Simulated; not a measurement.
## SiS2 (layers cut from the bulk crystal): G0W0 under other settings

A base run on SiS2 (layers cut from the bulk crystal), then changed inputs.

Method: G0W0 on PBE, plane waves, PAW; PAW set soft_1.

In doubt: GW ran without a cut-off Coulomb interaction for the vacuum (step 5), so the values of those runs are not to be relied on.

## 1. The starting structure

The cell holds 12 atoms: 8 S and 4 Si. Its edges and angles: a = 7.683 Å, b = 5.859 Å, c = 29.500 Å, α = 90.0°, β = 90.0°, γ = 90.0°. It derives from SiS2. Vacuum lies along c.

The structure was relaxed with PBE-D3(BJ). The runs that relaxed it are not among those shown. The Coulomb interaction is cut off across the vacuum.

## 2. The base run: 2×2×1 mesh, 423 empty bands, screening to 27 eV, PAW set soft_1 files

G0W0 replaces the xc potential by the self-energy, built once from these orbitals. Only a window of levels is corrected, while the sums run over the empty bands that the input names. This step takes PAW set soft_1 files.

input.yaml reads:

```yaml
crystal:
  lattice:
    - [7.6832864117, 0.0, 0.0]
    - [0.0, 5.8594174778, 0.0]
    - [0.0, 0.0, 29.5]
  atoms:
    - { symbol: S, position: [0.6381132461, 0.0111577225, 0.4465568586] }
    - { symbol: S, position: [0.8618867539, 0.5111577225, 0.4465568586] }
    - { symbol: S, position: [0.1117276746, 0.9868682751, 0.4538040916] }
    - { symbol: S, position: [0.3882723254, 0.4868682751, 0.4538040916] }
    - { symbol: Si, position: [0.864250612, 0.8502751784, 0.4741294159] }
    - { symbol: Si, position: [0.635749388, 0.3502751784, 0.4741294159] }
    - { symbol: Si, position: [0.364250612, 0.5209850416, 0.5258705841] }
    - { symbol: Si, position: [0.135749388, 0.0209850416, 0.5258705841] }
    - { symbol: S, position: [0.8882723254, 0.8843919449, 0.5461959084] }
    - { symbol: S, position: [0.6117276746, 0.3843919449, 0.5461959084] }
    - { symbol: S, position: [0.1381132461, 0.3601024975, 0.5534431414] }
    - { symbol: S, position: [0.3618867539, 0.8601024975, 0.5534431414] }
  periodic: [true, true, false]
kpoints:
  mp_grid: { grid: [2, 2, 1] }
hamiltonian:
  xc: pbe
  pseudopotentials: { kind: paw, paw: { folder: soft_1 } }
scf:
  occupations: { method: fixed }
gw:
  n_empty_bands: 423
  ecut_chi: 27.0
  qp_bands: [v4, c4]
  qp_kpoints: band_edges
  screening: { model: contour_deformation }
```

Command:

```
$ dft run input.yaml --threads 4 --pin off --max-ram 17510MiB --backend cpu --events-out ev --progress --plain --runs-dir out
```

Numbers of over 12 decimals in the logs are rounded to 6 here.

The program printed:

```text
Engine: dft, aarch64-unknown-linux-gnu
Pseudopotentials: kind: paw
Pseudopotential: S, paw, valence charge 6, recommended cutoff 420 eV (normal), soft_1/S.paw
Pseudopotential: Si, paw, valence charge 4, recommended cutoff 420 eV (normal), soft_1/Si.paw
Functional definition: PBE
  parameter kappa = 0.804
  parameter beta = 0.066725
  exchange = pbe_x(kappa = kappa, mu = beta*pi^2/3)
  correlation = pbe_c(beta = beta)
Crystal: 12 atoms, lattice volume = 1328.078 Å³
Basis set: ecut = 420 eV, 25893 PW (Γ)
Bands: 44, of which v1, the nominal top of the filled ones, is band 32 counted from 1 (31 counted from 0)
Symmetry: 4 space group operations
Space group: P21/c (ITA 14), of the structure as read, at distance tolerance 1.1e-4 Å
k-points: 4
Non-local potential: S, projectors of the file, l = 0: 2, l = 1: 2, l = 2: 1
Non-local potential: Si, projectors of the file, l = 0: 2, l = 1: 2, l = 2: 1
PAW form: soft (Blöchl's): semilocal exchange-correlation on the pseudo side does not see the compensation charge
PAW one-centre angular grid: S, 110 points (default); XC on 64 Gauss nodes
PAW one-centre angular grid: Si, 110 points (default); XC on 64 Gauss nodes
Initial density: superposition of atomic densities (neutral atoms: chi_scale 0, normalization atom)
Initial wavefunctions: pseudopotential atomic-orbital guess
Functional: x = pbe(κ = 0.804, μ = 0.219515), c = pbe(β = 0.066725)
SCF iter   1: F=—  HF=-9769.321732 eV  |F-HF|=—  |Δ(HF+E_count)|=         —  Δρ=2.02e-2  dr2=5.99e0  ethr=3.10e-3  ⟨swp⟩=8.0  Hψ=1042  notcnv=0  defer=35
preconditioner: auto → Resta (q_TF=auto, 1.646 Å⁻¹)  ε∞=1.6  [insulator: Δε(μ)=3.768 eV  Ē_g=10.478 eV  n_scr=100 (ndim 8)  ℏωp=8.2 eV  f_vac=0.750  ε∞_Penn≈1.6  vacuum switching on, ρ_ref=8.0e-3 e/Å³]
SCF iter   2: F=—  HF=-9767.618336 eV  |F-HF|=—  |Δ(HF+E_count)|=    1.70e0  Δρ=8.59e-3  dr2=6.54e-1  ethr=3.10e-3  ⟨swp⟩=3.2  Hψ=387  notcnv=0  defer=36
SCF iter   3: F=—  HF=-9767.543376 eV  |F-HF|=—  |Δ(HF+E_count)|=   7.50e-2  Δρ=2.64e-3  dr2=9.84e-2  ethr=1.02e-3  ⟨swp⟩=3.8  Hψ=348  notcnv=0  defer=40
SCF iter   4: F=—  HF=-9767.537648 eV  |F-HF|=—  |Δ(HF+E_count)|=   5.73e-3  Δρ=8.67e-4  dr2=2.44e-2  ethr=1.54e-4  ⟨swp⟩=4.5  Hψ=372  notcnv=0  defer=40
SCF iter   5: F=—  HF=-9767.532852 eV  |F-HF|=—  |Δ(HF+E_count)|=   4.80e-3  Δρ=1.40e-4  dr2=2.01e-4  ethr=3.81e-5  ⟨swp⟩=3.2  Hψ=289  notcnv=0  defer=40
SCF iter   6: F=—  HF=-9767.533050 eV  |F-HF|=—  |Δ(HF+E_count)|=   1.98e-4  Δρ=6.89e-5  dr2=3.60e-5  ethr=3.15e-7  ⟨swp⟩=3.8  Hψ=493  notcnv=0  defer=40
SCF iter   7: F=—  HF=-9767.533088 eV  |F-HF|=—  |Δ(HF+E_count)|=   3.81e-5  Δρ=1.01e-5  dr2=2.26e-6  ethr=5.62e-8  ⟨swp⟩=2.2  Hψ=306  notcnv=0  defer=40
SCF iter   8: F=—  HF=-9767.533089 eV  |F-HF|=—  |Δ(HF+E_count)|=   3.76e-7  Δρ=3.72e-6  dr2=3.10e-7  ethr=3.52e-9  ⟨swp⟩=3.8  Hψ=383  notcnv=0  defer=40
SCF iter   9: F=-9767.533089 eV  HF=-9767.533089 eV  |F-HF|=1.28e-8  |Δ(HF+E_count)|=   1.70e-8  Δρ=1.38e-6  dr2=2.37e-8  ethr=1.56e-10  ⟨swp⟩=25.8  Hψ=1520  notcnv=0
SCF 1 converged in 9 iterations: F = -9767.533089 eV  dr2 = 2.37e-8
[...]
NSCF: frozen V_eff on 4 k-points
G₀W₀ screening: q 1/4
[... further progress lines ...]
SCF converged after 9 iterations
Free energy (F): -9767.533089 eV
Harris-Foulkes:  -9767.533089 eV  (|F-HF|=1.28e-8)
Internal energy: -9767.533089 eV  (E = F + TS)
E sigma→0 (E₀):  -9767.533089 eV
Fermi energy:    -6.519867 eV
--- Per-component energies (eV) ---
  E_band       = -745.671280
  E_kinetic    = 1016.459708
  E_local      = -48486.884795  (includes V_loc(G=0)·N_el)
  E_nonlocal   = 363.253550
  E_hartree    = 23649.363049
  E_xc         = -937.844367
  E_vxc        = -853.298263  (∫ρ·V_xc dr)
  E_paw        = -6914.493851  (= ΣΔE_a)
  E_vpaw       = -83.930063  (= ΣTr[D̂ρ^β])
  E_aug_tail   = 0.000137  (compensation charges beyond the density's cutoff)
  E_ewald      = 21542.613480
  E_smearing   = -0.000000  (= −TS)
  E_closure    = 0.000000  (closes the sum)
  Σ components = -9767.533089   (vs F -9767.533089, Δ=0.00e0)
--- Band table (eV) ---
  k-point 0: bands = [... 28 lower, -6.8119, -6.7855, -6.7262, -6.5756, -3.0264, -2.7590, -2.4186, -2.2665, ... 8 higher]
  k-point 1: bands = [... 28 lower, -6.7429, -6.7429, -6.6745, -6.6745, -3.1763, -3.1763, -2.6221, -2.6221, ... 8 higher]
  k-point 2: bands = [... 28 lower, -7.0829, -7.0829, -6.7715, -6.7715, -2.5407, -2.5407, -2.1010, -2.1010, ... 8 higher]
  k-point 3: bands = [... 28 lower, -6.8501, -6.8501, -6.5199, -6.5199, -2.4767, -2.4767, -2.3383, -2.3383, ... 8 higher]
  ° read free of the cell's end (the report's vacuum.weakly_bound_levels)
--- G₀W₀: contour deformation, 5 samples at zero and on the imaginary axis and 1 off it, 4 q-points, 423 empty bands' worth ---
  eigenvalues of the whole cell's RPA ε∞ on this k-mesh (on a slab, of 1 + 4πα/V) = 1.1486, 1.7306, 1.8607; static W/v taken at q = 0 is 0.685805
  bands read: the sum over 455 bands ends inside a degenerate multiplet in 3 slots, whose members it reads at an even weight; the widest, k=1: bands 455 to 456 (counted from 1) at 1/2 each
  gw.qp_kpoints: band_edges: 4 of 4 stored k-points solved, in 1 pass; an edge of the gap read off the rows below is read off those points alone
    ik  band        ε_KS         Σx   Σc(E_QP)       V_xc       Z   E_QP_lin       E_QP  E_QP is
     0    29     -6.8119   -17.9812     2.4772   -14.8283  0.7779    -7.4957    -7.4877  root
     0    30     -6.7855   -17.7173     2.5190   -14.4696  0.7759    -7.5240    -7.5142  root
     0    31     -6.7262   -18.2196     2.3224   -15.3223  0.7833    -7.3064    -7.3011  root
     0    32     -6.5756   -18.0384     2.5035   -14.8779  0.7778    -7.2401    -7.2326  root
     0    33     -3.0264    -7.3949    -3.0247   -11.8536  0.8068    -1.5591    -1.5923  root
     0    34     -2.7590    -7.3554    -2.9869   -11.7411  0.8058    -1.3286    -1.3602  root
     0    35     -2.4186    -8.7983    -3.2226   -13.6629  0.8003    -0.7274    -0.7768  root
     0    36     -2.2665    -8.5169    -3.1991   -13.2175  0.8099    -0.7265    -0.7651  root
[...]
3    33     -2.4767    -8.6248    -3.1216   -13.3881  0.8006    -0.7850    -0.8349  root
     3    34     -2.4767    -8.6248    -3.1216   -13.3881  0.8006    -0.7850    -0.8349  root
     3    35     -2.3383    -8.1382    -3.2780   -13.0160  0.8005    -0.6918    -0.7384  root
     3    36     -2.3383    -8.1382    -3.2780   -13.0160  0.8005    -0.6918    -0.7384  root
```

Elapsed: 2.6 min, on 4 threads of Arm Neoverse V1, shared host; peak memory 6.6 GiB.

Numbers from this step:

- bands summed: 455
- plane waves in the screening matrix: 407
- q-points in the mesh: 4
- G0W0 gap on the mesh: 5.446 eV
- k of the valence top: -0.5, -0.5, 0
- k of the conduction bottom: 0, -0.5, 0
- starting gap on the mesh: 3.344 eV
- Z at the valence top: 0.7780
- Z at the conduction bottom: 0.8066
- least direct G0W0 gap on the computed points: 5.599 eV

The gap on the mesh goes from 3.34 eV to 5.45 eV, a correction of +2.10 eV. Between the two edge states, bare exchange in place of the xc potential would open the gap by 7.70 eV, and correlation takes back 5.59 eV.

## 3. Variant: frequency model

Changes to input.yaml since step 2:

```diff
@@ -31,2 +31,2 @@
   qp_kpoints: band_edges
-  screening: { model: contour_deformation }
+  screening: { model: godby_needs }
```

The program printed:

```text
[...]
Crystal: 12 atoms, lattice volume = 1328.078 Å³
Basis set: ecut = 420 eV, 25893 PW (Γ)
Bands: 44, of which v1, the nominal top of the filled ones, is band 32 counted from 1 (31 counted from 0)
Symmetry: 4 space group operations
[...]
k-points: 4
[...]
SCF iter   1: F=—  HF=-9769.321732 eV  |F-HF|=—  |Δ(HF+E_count)|=         —  Δρ=2.02e-2  dr2=5.99e0  ethr=3.10e-3  ⟨swp⟩=8.0  Hψ=1042  notcnv=0  defer=35
[...]
SCF iter   9: F=-9767.533089 eV  HF=-9767.533089 eV  |F-HF|=1.28e-8  |Δ(HF+E_count)|=   1.70e-8  Δρ=1.38e-6  dr2=2.37e-8  ethr=1.56e-10  ⟨swp⟩=25.8  Hψ=1520  notcnv=0
SCF 1 converged in 9 iterations: F = -9767.533089 eV  dr2 = 2.37e-8
[...]
NSCF: frozen V_eff on 4 k-points
G₀W₀ screening: q 1/4
[... further progress lines ...]
SCF converged after 9 iterations
Free energy (F): -9767.533089 eV
[...]
Internal energy: -9767.533089 eV  (E = F + TS)
[...]
0    29     -6.8119   -17.9812     2.4605   -14.8283  0.7975    -7.5089    -7.5043  root
     0    30     -6.7855   -17.7173     2.4954   -14.4696  0.7968    -7.5436    -7.5378  root
     0    31     -6.7262   -18.2196     2.3139   -15.3223  0.8011    -7.3127    -7.3096  root
     0    32     -6.5756   -18.0384     2.4878   -14.8779  0.7976    -7.2526    -7.2483  root
     0    33     -3.0264    -7.3949    -2.9937   -11.8536  0.8214    -1.5438    -1.5614  root
     0    34     -2.7590    -7.3554    -2.9579   -11.7411  0.8203    -1.3140    -1.3312  root
     0    35     -2.4186    -8.7983    -3.1726   -13.6629  0.8164    -0.7015    -0.7268  root
     0    36     -2.2665    -8.5169    -3.1626   -13.2175  0.8247    -0.7071    -0.7286  root
[...]
3    33     -2.4767    -8.6248    -3.0686   -13.3881  0.8169    -0.7569    -0.7820  root
     3    34     -2.4767    -8.6248    -3.0686   -13.3881  0.8169    -0.7569    -0.7820  root
     3    35     -2.3383    -8.1382    -3.2302   -13.0160  0.8163    -0.6660    -0.6907  root
     3    36     -2.3383    -8.1382    -3.2302   -13.0160  0.8163    -0.6660    -0.6907  root
[key lines of the parts left out:]
Fermi energy:    -6.519867 eV
```

Run time: 2.6 min. Hardware: 4 threads; peak memory 6.6 GiB; 10 min of CPU time.

The G0W0 gap on the mesh is 5.489 eV.

Against the base:

| setting | base | variant |
| --- | --- | --- |
| frequency model | contour deformation | plasmon pole |

| quantity | variant | base |
| --- | --- | --- |
| starting gap on the mesh | 3.344 | 3.344 |
| G0W0 gap on the mesh | 5.489 | 5.446 |
| least direct G0W0 gap on the computed points | 5.643 | 5.599 |
| Z at the valence top | 0.798 | 0.778 |
| Z at the conduction bottom | 0.820 | 0.807 |

## 4. Variant: taller cell

The cell differs from the one that the last finished run ended in (c 29.500 → 41.500 Å).

input.yaml reads:

```yaml
crystal:
  lattice:
    - [7.6832864117, 0.0, 0.0]
    - [0.0, 5.8594174778, 0.0]
    - [0.0, 0.0, 41.5]
  atoms:
    - { symbol: S, position: [0.6381132461, 0.0111577225, 0.4620102971] }
    - { symbol: S, position: [0.8618867539, 0.5111577225, 0.4620102971] }
    - { symbol: S, position: [0.1117276746, 0.9868682751, 0.4671619446] }
    - { symbol: S, position: [0.3882723254, 0.4868682751, 0.4671619446] }
    - { symbol: Si, position: [0.864250612, 0.8502751784, 0.4816100668] }
    - { symbol: Si, position: [0.635749388, 0.3502751784, 0.4816100668] }
    - { symbol: Si, position: [0.364250612, 0.5209850416, 0.5183899332] }
    - { symbol: Si, position: [0.135749388, 0.0209850416, 0.5183899332] }
    - { symbol: S, position: [0.8882723254, 0.8843919449, 0.5328380554] }
    - { symbol: S, position: [0.6117276746, 0.3843919449, 0.5328380554] }
    - { symbol: S, position: [0.1381132461, 0.3601024975, 0.5379897029] }
    - { symbol: S, position: [0.3618867539, 0.8601024975, 0.5379897029] }
  periodic: [true, true, false]
kpoints:
  mp_grid: { grid: [2, 2, 1] }
hamiltonian:
  xc: pbe
  pseudopotentials: { kind: paw, paw: { folder: soft_1 } }
scf:
  occupations: { method: fixed }
gw:
  n_empty_bands: 595
  ecut_chi: 27.0
  qp_bands: [v4, c4]
  qp_kpoints: band_edges
  screening: { model: contour_deformation }
```

The program printed:

```text
[...]
Crystal: 12 atoms, lattice volume = 1868.313 Å³
Basis set: ecut = 420 eV, 36513 PW (Γ)
Bands: 44, of which v1, the nominal top of the filled ones, is band 32 counted from 1 (31 counted from 0)
Symmetry: 4 space group operations
[...]
k-points: 4
[...]
SCF iter   1: F=—  HF=-9769.320946 eV  |F-HF|=—  |Δ(HF+E_count)|=         —  Δρ=1.71e-2  dr2=5.99e0  ethr=3.10e-3  ⟨swp⟩=8.0  Hψ=1049  notcnv=0  defer=39
[...]
SCF iter   9: F=-9767.533166 eV  HF=-9767.533166 eV  |F-HF|=1.65e-8  |Δ(HF+E_count)|=   1.05e-8  Δρ=1.28e-6  dr2=4.75e-8  ethr=1.56e-10  ⟨swp⟩=36.8  Hψ=1632  notcnv=0
SCF 1 converged in 9 iterations: F = -9767.533166 eV  dr2 = 4.75e-8
[...]
G₀W₀ screening: q 1/4
[... further progress lines ...]
SCF converged after 9 iterations
Free energy (F): -9767.533166 eV
[...]
Internal energy: -9767.533166 eV  (E = F + TS)
E sigma→0 (E₀):  -9767.533166 eV
[...]
0    29     -6.8119   -17.9811     2.4752   -14.8282  0.7780    -7.4977    -7.4896  root
     0    30     -6.7854   -17.7173     2.5170   -14.4695  0.7759    -7.5260    -7.5162  root
     0    31     -6.7261   -18.2197     2.3196   -15.3223  0.7834    -7.3093    -7.3039  root
     0    32     -6.5756   -18.0384     2.5011   -14.8779  0.7779    -7.2426    -7.2349  root
     0    33     -3.0263    -7.3949    -3.0282   -11.8536  0.8069    -1.5627    -1.5958  root
     0    34     -2.7590    -7.3553    -2.9944   -11.7411  0.8058    -1.3364    -1.3676  root
     0    35     -2.4186    -8.7983    -3.2286   -13.6628  0.8003    -0.7338    -0.7827  root
     0    36     -2.2665    -8.5168    -3.2036   -13.2173  0.8100    -0.7312    -0.7695  root
[...]
3    33     -2.4767    -8.6247    -3.1257   -13.3880  0.8006    -0.7894    -0.8390  root
     3    34     -2.4767    -8.6247    -3.1257   -13.3880  0.8006    -0.7894    -0.8390  root
     3    35     -2.3382    -8.1381    -3.2840   -13.0160  0.8005    -0.6982    -0.7445  root
     3    36     -2.3382    -8.1381    -3.2840   -13.0160  0.8005    -0.6982    -0.7445  root
[key lines of the parts left out:]
Fermi energy:    -6.519817 eV
```

Elapsed: 5.7 min, on 4 threads; peak memory 13 GiB.

The G0W0 gap on the mesh is 5.442 eV.

Against the base:

| setting | base | variant |
| --- | --- | --- |
| empty bands | 423 | 595 |
| cell height (Å) | 29.5 | 41.5 |

| quantity | variant | base |
| --- | --- | --- |
| starting gap on the mesh | 3.344 | 3.344 |
| G0W0 gap on the mesh | 5.442 | 5.446 |
| least direct G0W0 gap on the computed points | 5.594 | 5.599 |
| Z at the valence top | 0.778 | 0.778 |
| Z at the conduction bottom | 0.807 | 0.807 |

## 5. Variant: repeated sheets, Coulomb interaction not cut

The cell differs from the one that the last finished run ended in (c 41.500 → 19.200 Å).

input.yaml reads:

```yaml
crystal:
  lattice:
    - [7.6832864117, 0.0, 0.0]
    - [0.0, 5.8594174778, 0.0]
    - [0.0, 0.0, 19.2]
  atoms:
    - { symbol: S, position: [0.6381132461, 0.0111577225, 0.41788684] }
    - { symbol: S, position: [0.8618867539, 0.5111577225, 0.41788684] }
    - { symbol: S, position: [0.1117276746, 0.9868682751, 0.4290219116] }
    - { symbol: S, position: [0.3882723254, 0.4868682751, 0.4290219116] }
    - { symbol: Si, position: [0.864250612, 0.8502751784, 0.4602509255] }
    - { symbol: Si, position: [0.635749388, 0.3502751784, 0.4602509255] }
    - { symbol: Si, position: [0.364250612, 0.5209850416, 0.5397490745] }
    - { symbol: Si, position: [0.135749388, 0.0209850416, 0.5397490745] }
    - { symbol: S, position: [0.8882723254, 0.8843919449, 0.5709780884] }
    - { symbol: S, position: [0.6117276746, 0.3843919449, 0.5709780884] }
    - { symbol: S, position: [0.1381132461, 0.3601024975, 0.58211316] }
    - { symbol: S, position: [0.3618867539, 0.8601024975, 0.58211316] }
  periodic: [true, true, true]
kpoints:
  mp_grid: { grid: [2, 2, 1] }
hamiltonian:
  xc: pbe
  pseudopotentials: { kind: paw, paw: { folder: soft_1 } }
scf:
  occupations: { method: fixed }
gw:
  n_empty_bands: 275
  ecut_chi: 27.0
  qp_bands: [v4, c4]
  qp_kpoints: band_edges
  screening: { model: contour_deformation }
```

The program printed:

```text
[...]
Crystal: 12 atoms, lattice volume = 864.376 Å³
Basis set: ecut = 420 eV, 16911 PW (Γ)
Bands: 44, of which v1, the nominal top of the filled ones, is band 32 counted from 1 (31 counted from 0)
Symmetry: 4 space group operations
[...]
k-points: 4
[...]
SCF iter   1: F=—  HF=-9769.326988 eV  |F-HF|=—  |Δ(HF+E_count)|=         —  Δρ=2.51e-2  dr2=6.02e0  ethr=3.10e-3  ⟨swp⟩=7.0  Hψ=891  notcnv=0  defer=34
[...]
SCF iter   9: F=-9767.533436 eV  HF=-9767.533436 eV  |F-HF|=8.65e-9  |Δ(HF+E_count)|=   1.02e-7  Δρ=1.20e-6  dr2=1.59e-8  ethr=1.56e-10  ⟨swp⟩=19.2  Hψ=1192  notcnv=0
SCF 1 converged in 9 iterations: F = -9767.533436 eV  dr2 = 1.59e-8
[...]
G₀W₀ screening: q 1/4
[... further progress lines ...]
SCF converged after 9 iterations
Free energy (F): -9767.533436 eV
[...]
Internal energy: -9767.533436 eV  (E = F + TS)
E sigma→0 (E₀):  -9767.533436 eV
[...]
0    29     -3.7059   -18.0102     2.5754   -14.8283  0.7748    -4.3188    -4.3123  root
     0    30     -3.6794   -17.7501     2.6180   -14.4696  0.7727    -4.3500    -4.3420  root
     0    31     -3.6201   -18.2428     2.4190   -15.3223  0.7801    -4.1256    -4.1215  root
     0    32     -3.4695   -18.0670     2.5981   -14.8778  0.7746    -4.0667    -4.0606  root
     0    33      0.0797    -7.3458    -3.0706   -11.8533  0.8038     1.5505     1.5168  root
     0    34      0.3471    -7.3383    -3.0173   -11.7414  0.8029     1.7641     1.7329  root
     0    35      0.6874    -8.7849    -3.2551   -13.6630  0.7974     2.3588     2.3104  root
     0    36      0.8395    -8.4905    -3.2399   -13.2155  0.8069     2.3626     2.3246  root
[...]
3    33      0.6294    -8.5884    -3.1644   -13.3884  0.7975     2.3148     2.2649  root
     3    34      0.6294    -8.5884    -3.1644   -13.3884  0.7975     2.3148     2.2649  root
     3    35      0.7678    -8.1275    -3.3078   -13.0160  0.7977     2.3941     2.3484  root
     3    36      0.7678    -8.1275    -3.3078   -13.0160  0.7977     2.3941     2.3484  root
[key lines of the parts left out:]
Fermi energy:    -3.413797 eV
```

The job ended after 54 s (4 threads; peak memory 3.4 GiB; 3.5 min of CPU time).

Against the base:

| setting | base | variant |
| --- | --- | --- |
| empty bands | 423 | 275 |
| cell height (Å) | 29.5 | 19.2 |
| Coulomb cut-off | across the vacuum | none |

| quantity | variant | base |
| --- | --- | --- |
| starting gap on the mesh | 3.344 | 3.344 |
| G0W0 gap on the mesh | 5.360 | 5.446 |
| least direct G0W0 gap on the computed points | 5.509 | 5.599 |
| Z at the valence top | 0.775 | 0.778 |
| Z at the conduction bottom | 0.804 | 0.807 |

## 6. Outcome

```json
{
 "base": "5.45 eV, 2.6 min",
 "frequency model": "5.49 eV, 2.6 min",
 "taller cell": "5.44 eV, 5.7 min",
 "repeated sheets, Coulomb interaction not cut": "5.36 eV, 54 s"
}
```

What this shows: Frequency model: the gap moves by +0.04 eV. Taller cell: the gap moves by −0.005 eV and the time by a factor of 2.2. The variant differs from the base in empty bands and cell height together, so the change can't be laid to one of them. Repeated sheets, Coulomb interaction not cut: the gap moves by −0.09 eV and the time by a factor of 0.34; such settings are too crude to quote. The variant differs from the base in empty bands, cell height and Coulomb cut-off together, so the change can't be laid to one of them. All runs here use a coarse mesh and modest cutoffs; they test settings and are not final values. Mesh or cutoff lie under what a gap needs, so these runs test behaviour and cost; their gaps are not to be quoted. The mesh in the plane is coarse for a sheet; gap and any exciton binding can still move on denser ones.

[Paths, hosts, dates, memory and timing lines, banners, echoed tables and standing remarks are left out of the program output.]

[Logs are printed without paths, hosts, clocks, repeated set-up lines and the standing remarks that a program may print on its own settings, such as how far it seeks lower states.]

[Runs of the session that timed out or met a known fault of the program may be left out.]

[Cells called generated may have been cut or substituted from an entry of the Crystallography Open Database or the Materials Project.]

[Hosts, paths, dates, database ids (printed as entryN), source tags and the programs' standing remarks are cut or masked in the printed files.]
